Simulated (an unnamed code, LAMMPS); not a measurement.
## An extra electron or hole in glassy 32SiO2-44B2O3-12CaO-12K2O (mol %) (128 atoms)

Does an extra electron or hole in glassy 32SiO2-44B2O3-12CaO-12K2O (mol %) (128 atoms) stay spread out, or do the atoms trap it?

Calculated with the unnamed code; Kohn-Sham DFT, PBE, PAW (set soft_2), plane waves.

### 1. The starting structure

The cell holds 128 atoms: 11 Si, 30 B, 4 Ca, 8 K and 75 O. Its edges and angles: a = 11.937 Å, b = 11.937 Å, c = 11.937 Å, α = 90.0°, β = 90.0°, γ = 90.0°. 128 atoms (11 Si, 30 B, 4 Ca, 8 K, 75 O) placed at random at 2.23 g/cm³, melted at 3000 K for 20 ps at fixed volume with the Buckingham and Coulomb pair potential of Guillot and Sator (Geochim. Cosmochim. Acta 71, 1249 (2007)) with the boron terms of Wang et al. (J. Non-Cryst. Solids 498, 294 (2018)). Quenched from 3000 K to 300 K at 20 K/ps and fixed volume, held 10 ps at zero pressure.

Limits known from the start: The quench rate of 20 K/ps far exceeds what a furnace or splat quench reaches, so expect more defects and frozen-in strain than in a real sample. The network of bonds at the start is that of the classical potential that made the cell, and needn't be the one that DFT or experiment would give. The Brillouin zone is sampled at Γ only, in a cell whose shortest periodic width is 12 Å.

### 2. Single point at the start

The forces at the start show how far the geometry lies from a minimum of this functional.

The input, input.yaml:

```yaml
crystal:
  lattice:
    - [11.93712, 0.0, 0.0]
    - [0.0, 11.93712, 0.0]
    - [0.0, 0.0, 11.93712]
  atoms:
    - { symbol: Si, position: [0.45392, 0.74331, 0.7732] }
    - { symbol: Si, position: [0.60885, 0.09213, 0.0527] }
    - { symbol: Si, position: [0.61606, 0.11215, 0.42871] }
    - { symbol: Si, position: [0.56355, 0.65568, 0.44341] }
    - { symbol: Si, position: [0.2679, 0.17634, 0.9686] }
    - { symbol: Si, position: [0.54863, 0.45015, 0.05697] }
    - { symbol: Si, position: [0.33447, 0.30375, 0.34902] }
    - { symbol: Si, position: [0.09742, 0.29801, 0.21571] }
    - { symbol: Si, position: [0.7619, 0.40345, 0.63965] }
    - { symbol: Si, position: [0.65983, 0.76527, 0.63717] }
    - { symbol: Si, position: [0.83662, 0.16795, 0.31954] }
    - { symbol: B, position: [0.09984, 0.08396, 0.08586] }
    - { symbol: B, position: [0.77949, 0.46102, 0.15066] }
    - { symbol: B, position: [0.62793, 0.35264, 0.44813] }
    - { symbol: B, position: [0.39238, 0.10094, 0.36234] }
    - { symbol: B, position: [0.4066, 0.49721, 0.73286] }
    - { symbol: B, position: [0.56788, 0.8391, 0.32112] }
    - { symbol: B, position: [0.42841, 0.24615, 0.13506] }
    - { symbol: B, position: [0.95254, 0.92404, 0.15035] }
    - { symbol: B, position: [0.76202, 0.9747, 0.54799] }
    - { symbol: B, position: [0.38419, 0.48928, 0.50569] }
    - { symbol: B, position: [0.62275, 0.44772, 0.82827] }
    - { symbol: B, position: [0.58193, 0.50236, 0.27403] }
    - { symbol: B, position: [0.71772, 0.66487, 0.83656] }
    - { symbol: B, position: [0.05653, 0.68787, 0.45262] }
    - { symbol: B, position: [0.17755, 0.498, 0.10395] }
    - { symbol: B, position: [0.90127, 0.53883, 0.52788] }
    - { symbol: B, position: [0.39951, 0.78512, 0.17262] }
    - { symbol: B, position: [0.79206, 0.23981, 0.0988] }
    - { symbol: B, position: [0.88493, 0.38329, 0.34715] }
    - { symbol: B, position: [0.27007, 0.4101, 0.90801] }
    - { symbol: B, position: [0.45666, 0.09257, 0.86199] }
    [... 90 atom lines left out ...]
    - { symbol: O, position: [0.82082, 0.27648, 0.38974] }
    - { symbol: O, position: [0.52052, 0.1613, 0.12228] }
    - { symbol: O, position: [0.00036, 0.82072, 0.16829] }
    - { symbol: O, position: [0.9996, 0.00888, 0.08779] }
    - { symbol: O, position: [0.34956, 0.07832, 0.90912] }
    - { symbol: O, position: [0.90317, 0.45807, 0.44248] }
kpoints:
  mp_grid: { grid: [1, 1, 1] }
hamiltonian:
  xc: pbe
scf:
  occupations: { method: fixed }
output:
  forces: true
```

The run is started by

```bash
$ dft run input.yaml --threads 4 --pin off --max-ram 8192MiB --backend cpu --events-out ev --progress --plain --runs-dir out
```

Numbers of over 12 decimals in the logs are rounded to 6 here.

The program printed:

```text
[...]
Pseudopotentials: kind: paw
Pseudopotential: Si, paw, valence charge 4, recommended cutoff 420 eV (normal), Si.paw
Pseudopotential: B, paw, valence charge 3, recommended cutoff 420 eV (normal), B.paw
Pseudopotential: Ca, paw, valence charge 10, recommended cutoff 420 eV (normal), Ca.paw
Pseudopotential: K, paw, valence charge 9, recommended cutoff 420 eV (normal), K.paw
Pseudopotential: O, paw, valence charge 6, recommended cutoff 420 eV (normal), O.paw
[...]
Crystal: 128 atoms, lattice volume = 1700.978 Å³
Basis set: ecut = 420 eV, 33131 PW (Γ), exchange–correlation on 160×160×160 points (8 copies of the dense FFT grid, shifted against one another)
Bands: 476, of which v1, the nominal top of the filled ones, is band 348 counted from 1 (347 counted from 0)
Symmetry: 1 space group operations
Space group: P1 (ITA 1), of the structure as read, at distance tolerance 1.2e-4 Å
k-points: 1
[...]
Initial density: superposition of atomic densities (neutral atoms: chi_scale 0, normalization atom), corrected by the library's trained network
Initial wavefunctions: pseudopotential atomic-orbital guess
[...]
SCF iter   1: F=—  HF=-73911.876116 eV  |F-HF|=—  |Δ(HF+E_count)|=         —  Δρ=3.43e-3  dr2=3.68e-1  ethr=1.77e-3  ⟨swp⟩=6.0  Hψ=1561  notcnv=0  defer=126
preconditioner: auto → Resta (q_TF=auto, 2.351 Å⁻¹)  ε∞=3.0  [insulator: Δε(μ)=1.629 eV  Ē_g=16.429 eV  n_scr=364 (ndim 8)  ℏωp=23.3 eV  f_vac=0.182  ε∞_Penn≈3.0]
SCF iter   2: F=—  HF=-73911.838296 eV  |F-HF|=—  |Δ(HF+E_count)|=   3.78e-2  Δρ=1.87e-3  dr2=1.05e-1  ethr=5.29e-5  ⟨swp⟩=4.0  Hψ=825  notcnv=0  defer=126
SCF iter   3: F=—  HF=-73911.826589 eV  |F-HF|=—  |Δ(HF+E_count)|=   1.17e-2  Δρ=1.03e-3  dr2=3.18e-2  ethr=1.51e-5  ⟨swp⟩=5.0  Hψ=613  notcnv=0  defer=106
automatic band count: iteration 3 solves 456 bands in place of 476: the levels show a gap, and the empty bands left out lie too high to hold charge; the band table lists the bands solved (type scf.n_extra_bands for more)
SCF iter   4: F=—  HF=-73911.821250 eV  |F-HF|=—  |Δ(HF+E_count)|=   5.34e-3  Δρ=3.93e-4  dr2=3.61e-3  ethr=4.57e-6  ⟨swp⟩=5.0  Hψ=642  notcnv=0  defer=106
SCF iter   5: F=—  HF=-73911.821360 eV  |F-HF|=—  |Δ(HF+E_count)|=   1.10e-4  Δρ=2.51e-4  dr2=1.14e-3  ethr=5.19e-7  ⟨swp⟩=4.0  Hψ=638  notcnv=0  defer=106
[...]
SCF iter  10: F=—  HF=-73911.821364 eV  |F-HF|=—  |Δ(HF+E_count)|=   5.67e-7  Δρ=4.62e-6  dr2=3.05e-7  ethr=8.16e-11  ⟨swp⟩=2.0  Hψ=642  notcnv=0  defer=106
SCF iter  11: F=-73911.821364 eV  HF=-73911.821364 eV  |F-HF|=1.02e-8  |Δ(HF+E_count)|=   1.73e-9  Δρ=1.00e-6  dr2=1.68e-8  ethr=1.44e-11  ⟨swp⟩=3.0  Hψ=1470  notcnv=0
SCF 1 converged in 11 iterations: F = -73911.821364 eV  dr2 = 1.68e-8
[...]
SCF converged after 11 iterations
Free energy (F): -73911.821364 eV
Harris-Foulkes:  -73911.821364 eV  (|F-HF|=1.02e-8)
Internal energy: -73911.821364 eV  (E = F + TS)
E sigma→0 (E₀):  -73911.821364 eV
Fermi energy:    3.986294 eV
--- Per-component energies (eV) ---
[...]
Σ components = -73911.821364   (vs F -73911.821364, Δ=0.00e0)
--- Forces (eV/Å), atoms counted from 1 ---
  atom   1  Si    -1.14222670    -1.88377073     1.17419427
  atom   2  Si    -1.97311877     1.49300103     0.42706882
  atom   3  Si     1.56826676     1.99590517    -1.62776432
  atom   4  Si     0.47803281    -0.08417731    -0.58610447
[...]
atom 128  O      0.64858964     1.56577377     0.97605134
  max |Σ_I F_I| component: 6.92e-5 eV/Å
```

It took 19 s on 4 threads of Arm Neoverse V2, shared host; peak memory 2.3 GiB; 73 s of CPU time.

The column dr2 measures how far the density is from self-consistency, as an energy; F and HF (Harris–Foulkes) agree once it is small.

The r.m.s. force at the start is 1.1 eV/Å.

### 3. Relaxation

The atoms are relaxed in the fixed cell, aiming at the force tolerance of the input.

The input, input.yaml:

```yaml
crystal:
  lattice:
    - [11.93712, 0.0, 0.0]
    - [0.0, 11.93712, 0.0]
    - [0.0, 0.0, 11.93712]
  atoms:
    [... the 128 atom lines of step 2 ...]
kpoints:
  mp_grid: { grid: [1, 1, 1] }
hamiltonian:
  xc: pbe
scf:
  occupations: { method: fixed }
output:
  forces: true
relax:
  f_tol: 0.05
  max_steps: 120
```

The program printed:

```text
[...]
Crystal: 128 atoms, lattice volume = 1700.978 Å³
Basis set: ecut = 420 eV, 33131 PW (Γ), exchange–correlation on 160×160×160 points (8 copies of the dense FFT grid, shifted against one another)
Bands: 476, of which v1, the nominal top of the filled ones, is band 348 counted from 1 (347 counted from 0)
Symmetry: 1 space group operations
[...]
k-points: 1
[...]
SCF iter   1: F=—  HF=-73911.876114 eV  |F-HF|=—  |Δ(HF+E_count)|=         —  Δρ=3.43e-3  dr2=3.68e-1  ethr=1.77e-3  ⟨swp⟩=6.0  Hψ=1561  notcnv=0  defer=126
[...]
SCF iter   7: F=-73911.821358 eV  HF=-73911.821350 eV  |F-HF|=8.41e-6  |Δ(HF+E_count)|=   1.98e-5  Δρ=3.12e-5  dr2=2.11e-5  ethr=8.98e-9  ⟨swp⟩=3.0  Hψ=1414  notcnv=0
SCF 1 converged in 7 iterations: F = -73911.821358 eV  dr2 = 2.11e-5
[...]
relax step   1: F+E_penalty+E_count = -73911.82135821 eV  Δ(F+E_penalty+E_count) = +0.000e0 eV  max|allowed force component| = 4.058e0 eV/Å  Δτ_max = 0.0000 Å  (7 SCF iters, dr2 threshold 6.25e-5 eV, accepted)
[... from here on, the SCF cycles and remarks between the steps are left out ...]
relax step   2: F+E_penalty+E_count = -73917.83988882 eV  Δ(F+E_penalty+E_count) = -6.019e0 eV  max|allowed force component| = 2.508e0 eV/Å  Δτ_max = 0.1948 Å  (7 SCF iters, dr2 threshold 1.00e-4 eV, accepted)
relax step   3: F+E_penalty+E_count = -73921.31957931 eV  Δ(F+E_penalty+E_count) = -3.480e0 eV  max|allowed force component| = 8.238e-1 eV/Å  Δτ_max = 0.1949 Å  (7 SCF iters, dr2 threshold 1.00e-4 eV, accepted)
relax step   4: F+E_penalty+E_count = -73922.66894283 eV  Δ(F+E_penalty+E_count) = -1.349e0 eV  max|allowed force component| = 7.592e-1 eV/Å  Δτ_max = 0.1938 Å  (7 SCF iters, dr2 threshold 7.32e-5 eV, accepted)
relax step   5: F+E_penalty+E_count = -73923.37761087 eV  Δ(F+E_penalty+E_count) = -7.087e-1 eV  max|allowed force component| = 1.048e0 eV/Å  Δτ_max = 0.1934 Å  (7 SCF iters, dr2 threshold 6.22e-5 eV, accepted)
relax step   6: F+E_penalty+E_count = -73923.88794059 eV  Δ(F+E_penalty+E_count) = -5.103e-1 eV  max|allowed force component| = 3.591e-1 eV/Å  Δτ_max = 0.1929 Å  (7 SCF iters, dr2 threshold 1.00e-4 eV, accepted)
relax step   7: F+E_penalty+E_count = -73924.27092487 eV  Δ(F+E_penalty+E_count) = -3.830e-1 eV  max|allowed force component| = 3.989e-1 eV/Å  Δτ_max = 0.2000 Å  (7 SCF iters, dr2 threshold 1.51e-5 eV, accepted)
relax step   8: F+E_penalty+E_count = -73924.56669253 eV  Δ(F+E_penalty+E_count) = -2.958e-1 eV  max|allowed force component| = 3.096e-1 eV/Å  Δτ_max = 0.1993 Å  (7 SCF iters, dr2 threshold 1.87e-5 eV, accepted)
relax step   9: F+E_penalty+E_count = -73924.78047145 eV  Δ(F+E_penalty+E_count) = -2.138e-1 eV  max|allowed force component| = 2.678e-1 eV/Å  Δτ_max = 0.1919 Å  (6 SCF iters, dr2 threshold 5.77e-5 eV, accepted)
relax step  10: F+E_penalty+E_count = -73924.97023567 eV  Δ(F+E_penalty+E_count) = -1.898e-1 eV  max|allowed force component| = 1.982e-1 eV/Å  Δτ_max = 0.2000 Å  (7 SCF iters, dr2 threshold 4.32e-5 eV, accepted)
relax step  11: F+E_penalty+E_count = -73925.14294357 eV  Δ(F+E_penalty+E_count) = -1.727e-1 eV  max|allowed force component| = 1.908e-1 eV/Å  Δτ_max = 0.1959 Å  (7 SCF iters, dr2 threshold 2.15e-5 eV, accepted)
relax step  12: F+E_penalty+E_count = -73925.26119653 eV  Δ(F+E_penalty+E_count) = -1.183e-1 eV  max|allowed force component| = 4.494e-1 eV/Å  Δτ_max = 0.1951 Å  (7 SCF iters, dr2 threshold 1.99e-5 eV, accepted)
relax step  13: F+E_penalty+E_count = -73925.34003660 eV  Δ(F+E_penalty+E_count) = -7.884e-2 eV  max|allowed force component| = 8.362e-1 eV/Å  Δτ_max = 0.1960 Å  (6 SCF iters, dr2 threshold 1.00e-4 eV, accepted)
relax step  14: F+E_penalty+E_count = -73925.47656715 eV  Δ(F+E_penalty+E_count) = -1.365e-1 eV  max|allowed force component| = 2.723e-1 eV/Å  Δτ_max = 0.1947 Å  (6 SCF iters, dr2 threshold 1.00e-4 eV, accepted)
relax step  15: F+E_penalty+E_count = -73925.57745895 eV  Δ(F+E_penalty+E_count) = -1.009e-1 eV  max|allowed force component| = 3.364e-1 eV/Å  Δτ_max = 0.2000 Å  (7 SCF iters, dr2 threshold 7.87e-6 eV, accepted)
relax step  16: F+E_penalty+E_count = -73925.69255636 eV  Δ(F+E_penalty+E_count) = -1.151e-1 eV  max|allowed force component| = 3.713e-1 eV/Å  Δτ_max = 0.1949 Å  (7 SCF iters, dr2 threshold 1.20e-5 eV, accepted)
relax step  17: F+E_penalty+E_count = -73925.80024856 eV  Δ(F+E_penalty+E_count) = -1.077e-1 eV  max|allowed force component| = 3.703e-1 eV/Å  Δτ_max = 0.1951 Å  (6 SCF iters, dr2 threshold 1.00e-4 eV, accepted)
relax step  18: F+E_penalty+E_count = -73925.89556787 eV  Δ(F+E_penalty+E_count) = -9.532e-2 eV  max|allowed force component| = 3.204e-1 eV/Å  Δτ_max = 0.1951 Å  (6 SCF iters, dr2 threshold 1.00e-4 eV, accepted)
relax step  19: F+E_penalty+E_count = -73925.97848450 eV  Δ(F+E_penalty+E_count) = -8.292e-2 eV  max|allowed force component| = 2.809e-1 eV/Å  Δτ_max = 0.1953 Å  (6 SCF iters, dr2 threshold 7.69e-5 eV, accepted)
relax step  20: F+E_penalty+E_count = -73926.03362040 eV  Δ(F+E_penalty+E_count) = -5.514e-2 eV  max|allowed force component| = 3.527e-1 eV/Å  Δτ_max = 0.1934 Å  (6 SCF iters, dr2 threshold 5.91e-5 eV, accepted)
relax step  21: F+E_penalty+E_count = -73926.06938593 eV  Δ(F+E_penalty+E_count) = -3.577e-2 eV  max|allowed force component| = 3.301e-1 eV/Å  Δτ_max = 0.1883 Å  (6 SCF iters, dr2 threshold 9.56e-5 eV, accepted)
relax step  22: F+E_penalty+E_count = -73926.10073512 eV  Δ(F+E_penalty+E_count) = -3.135e-2 eV  max|allowed force component| = 5.612e-1 eV/Å  Δτ_max = 0.2000 Å  (7 SCF iters, dr2 threshold 9.54e-5 eV, accepted)
relax step  23: F+E_penalty+E_count = -73926.15192566 eV  Δ(F+E_penalty+E_count) = -5.119e-2 eV  max|allowed force component| = 2.309e-1 eV/Å  Δτ_max = 0.0905 Å  (6 SCF iters, dr2 threshold 1.00e-4 eV, accepted)
relax step  24: F+E_penalty+E_count = -73926.15370446 eV  Δ(F+E_penalty+E_count) = -1.779e-3 eV  max|allowed force component| = 3.552e-1 eV/Å  Δτ_max = 0.2000 Å  (7 SCF iters, dr2 threshold 9.02e-6 eV, accepted)
relax step  25: F+E_penalty+E_count = -73926.20435489 eV  Δ(F+E_penalty+E_count) = -5.065e-2 eV  max|allowed force component| = 1.346e-1 eV/Å  Δτ_max = 0.1219 Å  (7 SCF iters, dr2 threshold 2.14e-5 eV, accepted)
relax step  26: F+E_penalty+E_count = -73926.21594078 eV  Δ(F+E_penalty+E_count) = -1.159e-2 eV  max|allowed force component| = 2.313e-1 eV/Å  Δτ_max = 0.2000 Å  (8 SCF iters, dr2 threshold 2.60e-6 eV, accepted)
relax step  27: F+E_penalty+E_count = -73926.24734418 eV  Δ(F+E_penalty+E_count) = -3.140e-2 eV  max|allowed force component| = 1.896e-1 eV/Å  Δτ_max = 0.0770 Å  (7 SCF iters, dr2 threshold 7.68e-6 eV, accepted)
relax step  28: F+E_penalty+E_count = -73926.23778066 eV  Δ(F+E_penalty+E_count) = +9.564e-3 eV  max|allowed force component| = 3.730e-1 eV/Å  Δτ_max = 0.0474 Å  (5 SCF iters, dr2 threshold 2.42e-5 eV, rejected (line search))
relax step  29: F+E_penalty+E_count = -73926.25919188 eV  Δ(F+E_penalty+E_count) = -1.185e-2 eV  max|allowed force component| = 4.696e-2 eV/Å  Δτ_max = 0.0231 Å  (8 SCF iters, accepted)
relax step  30: F+E_penalty+E_count = -73926.26664006 eV  Δ(F+E_penalty+E_count) = -7.448e-3 eV  max|allowed force component| = 1.379e-1 eV/Å  Δτ_max = 0.0975 Å  (9 SCF iters, accepted)
relax step  31: F+E_penalty+E_count = -73926.27581173 eV  Δ(F+E_penalty+E_count) = -9.172e-3 eV  max|allowed force component| = 1.306e-1 eV/Å  Δτ_max = 0.1450 Å  (9 SCF iters, accepted)
relax step  32: F+E_penalty+E_count = -73926.29059716 eV  Δ(F+E_penalty+E_count) = -1.479e-2 eV  max|allowed force component| = 1.330e-1 eV/Å  Δτ_max = 0.1906 Å  (7 SCF iters, dr2 threshold 1.53e-5 eV, accepted)
relax step  33: F+E_penalty+E_count = -73926.30569827 eV  Δ(F+E_penalty+E_count) = -1.510e-2 eV  max|allowed force component| = 1.528e-1 eV/Å  Δτ_max = 0.1930 Å  (7 SCF iters, dr2 threshold 1.59e-5 eV, accepted)
relax step  34: F+E_penalty+E_count = -73926.31048593 eV  Δ(F+E_penalty+E_count) = -4.788e-3 eV  max|allowed force component| = 1.916e-1 eV/Å  Δτ_max = 0.2000 Å  (7 SCF iters, dr2 threshold 2.33e-5 eV, accepted)
relax step  35: F+E_penalty+E_count = -73926.32276011 eV  Δ(F+E_penalty+E_count) = -1.227e-2 eV  max|allowed force component| = 1.068e-1 eV/Å  Δτ_max = 0.1382 Å  (6 SCF iters, dr2 threshold 3.67e-5 eV, accepted)
relax step  36: F+E_penalty+E_count = -73926.22662002 eV  Δ(F+E_penalty+E_count) = +9.614e-2 eV  max|allowed force component| = 3.257e-1 eV/Å  Δτ_max = 0.1677 Å  (8 SCF iters, dr2 threshold 3.54e-6 eV, rejected (line search))
relax step  37: F+E_penalty+E_count = -73926.33374251 eV  Δ(F+E_penalty+E_count) = -1.098e-2 eV  max|allowed force component| = 5.383e-2 eV/Å  Δτ_max = 0.0477 Å  (10 SCF iters, accepted)
relax step  38: F+E_penalty+E_count = -73926.32571314 eV  Δ(F+E_penalty+E_count) = +8.029e-3 eV  max|allowed force component| = 1.240e-1 eV/Å  Δτ_max = 0.0993 Å  (9 SCF iters, rejected (line search))
relax step  39: F+E_penalty+E_count = -73926.33416367 eV  Δ(F+E_penalty+E_count) = -4.212e-4 eV  max|allowed force component| = 1.174e-1 eV/Å  Δτ_max = 0.0183 Å  (9 SCF iters, accepted)
relax step  40: F+E_penalty+E_count = -73926.33222964 eV  Δ(F+E_penalty+E_count) = +1.934e-3 eV  max|allowed force component| = 8.550e-2 eV/Å  Δτ_max = 0.0500 Å  (7 SCF iters, dr2 threshold 3.51e-6 eV, rejected (line search))
relax step  41: F+E_penalty+E_count = -73926.33645256 eV  Δ(F+E_penalty+E_count) = -2.289e-3 eV  max|allowed force component| = 5.167e-2 eV/Å  Δτ_max = 0.0222 Å  (8 SCF iters, accepted)
relax step  42: F+E_penalty+E_count = -73926.33585315 eV  Δ(F+E_penalty+E_count) = +5.994e-4 eV  max|allowed force component| = 2.752e-2 eV/Å  Δτ_max = 0.0250 Å  (8 SCF iters, rejected (line search))
relax step  43: F+E_penalty+E_count = -73926.33701135 eV  Δ(F+E_penalty+E_count) = -5.588e-4 eV  max|allowed force component| = 1.587e-2 eV/Å  Δτ_max = 0.0125 Å  (7 SCF iters, accepted)
SCF converged after 7 iterations
Free energy (F): -73926.337011 eV
[...]
Internal energy: -73926.337011 eV  (E = F + TS)
E sigma→0 (E₀):  -73926.337011 eV
Fermi energy:    3.450246 eV
[...]
Σ components = -73926.337011   (vs F -73926.337011, Δ=0.00e0)
--- Forces (eV/Å), atoms counted from 1 ---
  atom   1  Si    -0.00443828     0.00571206     0.00142635
  atom   2  Si    -0.00005063    -0.00094026     0.00088098
  atom   3  Si    -0.00202930    -0.00699958     0.00046933
  atom   4  Si     0.01072834    -0.00759791    -0.00551901
[...]
atom 128  O      0.00288585    -0.00302345     0.00049890
  max |Σ_I F_I| component: 1.07e-4 eV/Å
--- Relaxed structure (43 steps of the walk, 38 accepted, 0 SCFs on fresh bases) ---
  F+E_penalty+E_count = -73926.33701135 eV   max|allowed force component| = 1.587e-2 eV/Å
  atoms:
    - { symbol: Si, position: [0.416010, 0.737044, 0.776024] }
    - { symbol: Si, position: [0.619311, 0.113970, 0.059086] }
    - { symbol: Si, position: [0.617176, 0.140716, 0.449142] }
    - { symbol: Si, position: [0.570704, 0.657392, 0.432654] }
[...]
- { symbol: O, position: [0.925877, 0.499324, 0.432201] }
```

Wall time 9.8 min (4 threads); peak memory 2.2 GiB; 38 min of CPU time.

The relaxation converged after 43 steps, 14.5 eV below its start, with a largest force component of 0.016 eV/Å.

(Continued in part 2 of 4.)

[Logs are printed without paths, hosts, clocks, repeated set-up lines and the standing remarks that a program may print on its own settings, such as how far it seeks lower states.]

[Hosts, paths, dates, database ids (printed as entryN), source tags and the programs' standing remarks are cut or masked in the printed files.]
